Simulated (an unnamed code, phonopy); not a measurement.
# KCl (Sylvite): free energy at 300 K against volume, fitted and tested on a withheld row

System: KCl (Sylvite), 1 K and 1 Cl in the cell, space group Fm-3m. From the study “KCl (Sylvite, Fm-3m): thermal expansion from first principles”.

Method: DFT r2SCAN, scalar-relativistic, plane waves, PAW (unnamed code).

The table, with one value held back:

```csv
volume (Å³/atom),free energy at 300 K (meV/atom)
31.161,8.34
31.631,6.92
32.052,6.29
32.969,6.80
33.912,?
34.882,14.48
35.879,21.16
```

Fit the rows given and predict the free energy at 300 K at volume = 33.912 Å³/atom.

**Law.** Energy against volume follows the Birch–Murnaghan form, which is a polynomial in the Eulerian strain: third order, a cubic in t = (V/32.969)^(−2/3) − 1. In symbols, E = c0 + c1 t + c2 t² + c3 t³, with free energy at 300 K in meV/atom.

**Fit.** Least squares on 6 rows gives c0 = 6.8027, c1 = -90.6841, c2 = 3294.72 and c3 = 3147.3.

```csv
volume (Å³/atom),t,computed,fit,computed − fit
31.161,0.038316,8.34,8.342,-0.002
31.631,0.028005,6.92,6.916,0.004
32.052,0.018983,6.29,6.290,0.000
32.969,0,6.80,6.803,-0.003
34.882,-0.036904,14.48,14.478,0.002
35.879,-0.054829,21.16,21.161,-0.001
```

The slope vanishes at t = 0.0135, so the minimum lies at V = 32.969 × (1 + t)^(−3/2) = 32.31 Å³/atom. There B = V d²E/dV² = (4/9)(1 + t)² (d²E/dt²) / V = 15.5 GPa.

**Prediction.** At volume = 33.912 Å³/atom, t = -0.018625, so the law predicts 9.614 meV/atom. The computed value is 9.61 meV/atom, within one unit of its last digit of the prediction. The row lies between fitted rows, so this is an interpolation. The miss is of the size of the rounding of the printed values.

Wall times in the study that this comes from, which may hold more runs than are used here (unnamed code, r2SCAN, KCl, 2 atoms), all on 8 threads of Arm Neoverse V1, shared host:

| run | k-mesh | cutoff | q-mesh | wall time |
| --- | --- | --- | --- | --- |
| SCF | 6×6×6 | 500 eV | – | 1.2 s |
| cell relaxation | 6×6×6 | 500 eV | – | 1.3 s |
| cell relaxation | 8×8×8 | 500 eV | – | 1.8 s |
| DFPT phonons and thermal expansion | 8×8×8 | 580 eV | 4×4×4 | 55 min |

[Logs are printed without paths, hosts, clocks, repeated set-up lines and the standing remarks that a program may print on its own settings, such as how far it seeks lower states.]

[Hosts, paths, dates, database ids (printed as entryN), source tags and the programs' standing remarks are cut or masked in the printed files.]

[A step with changed settings may run another functional than the one named; its input shows which.]
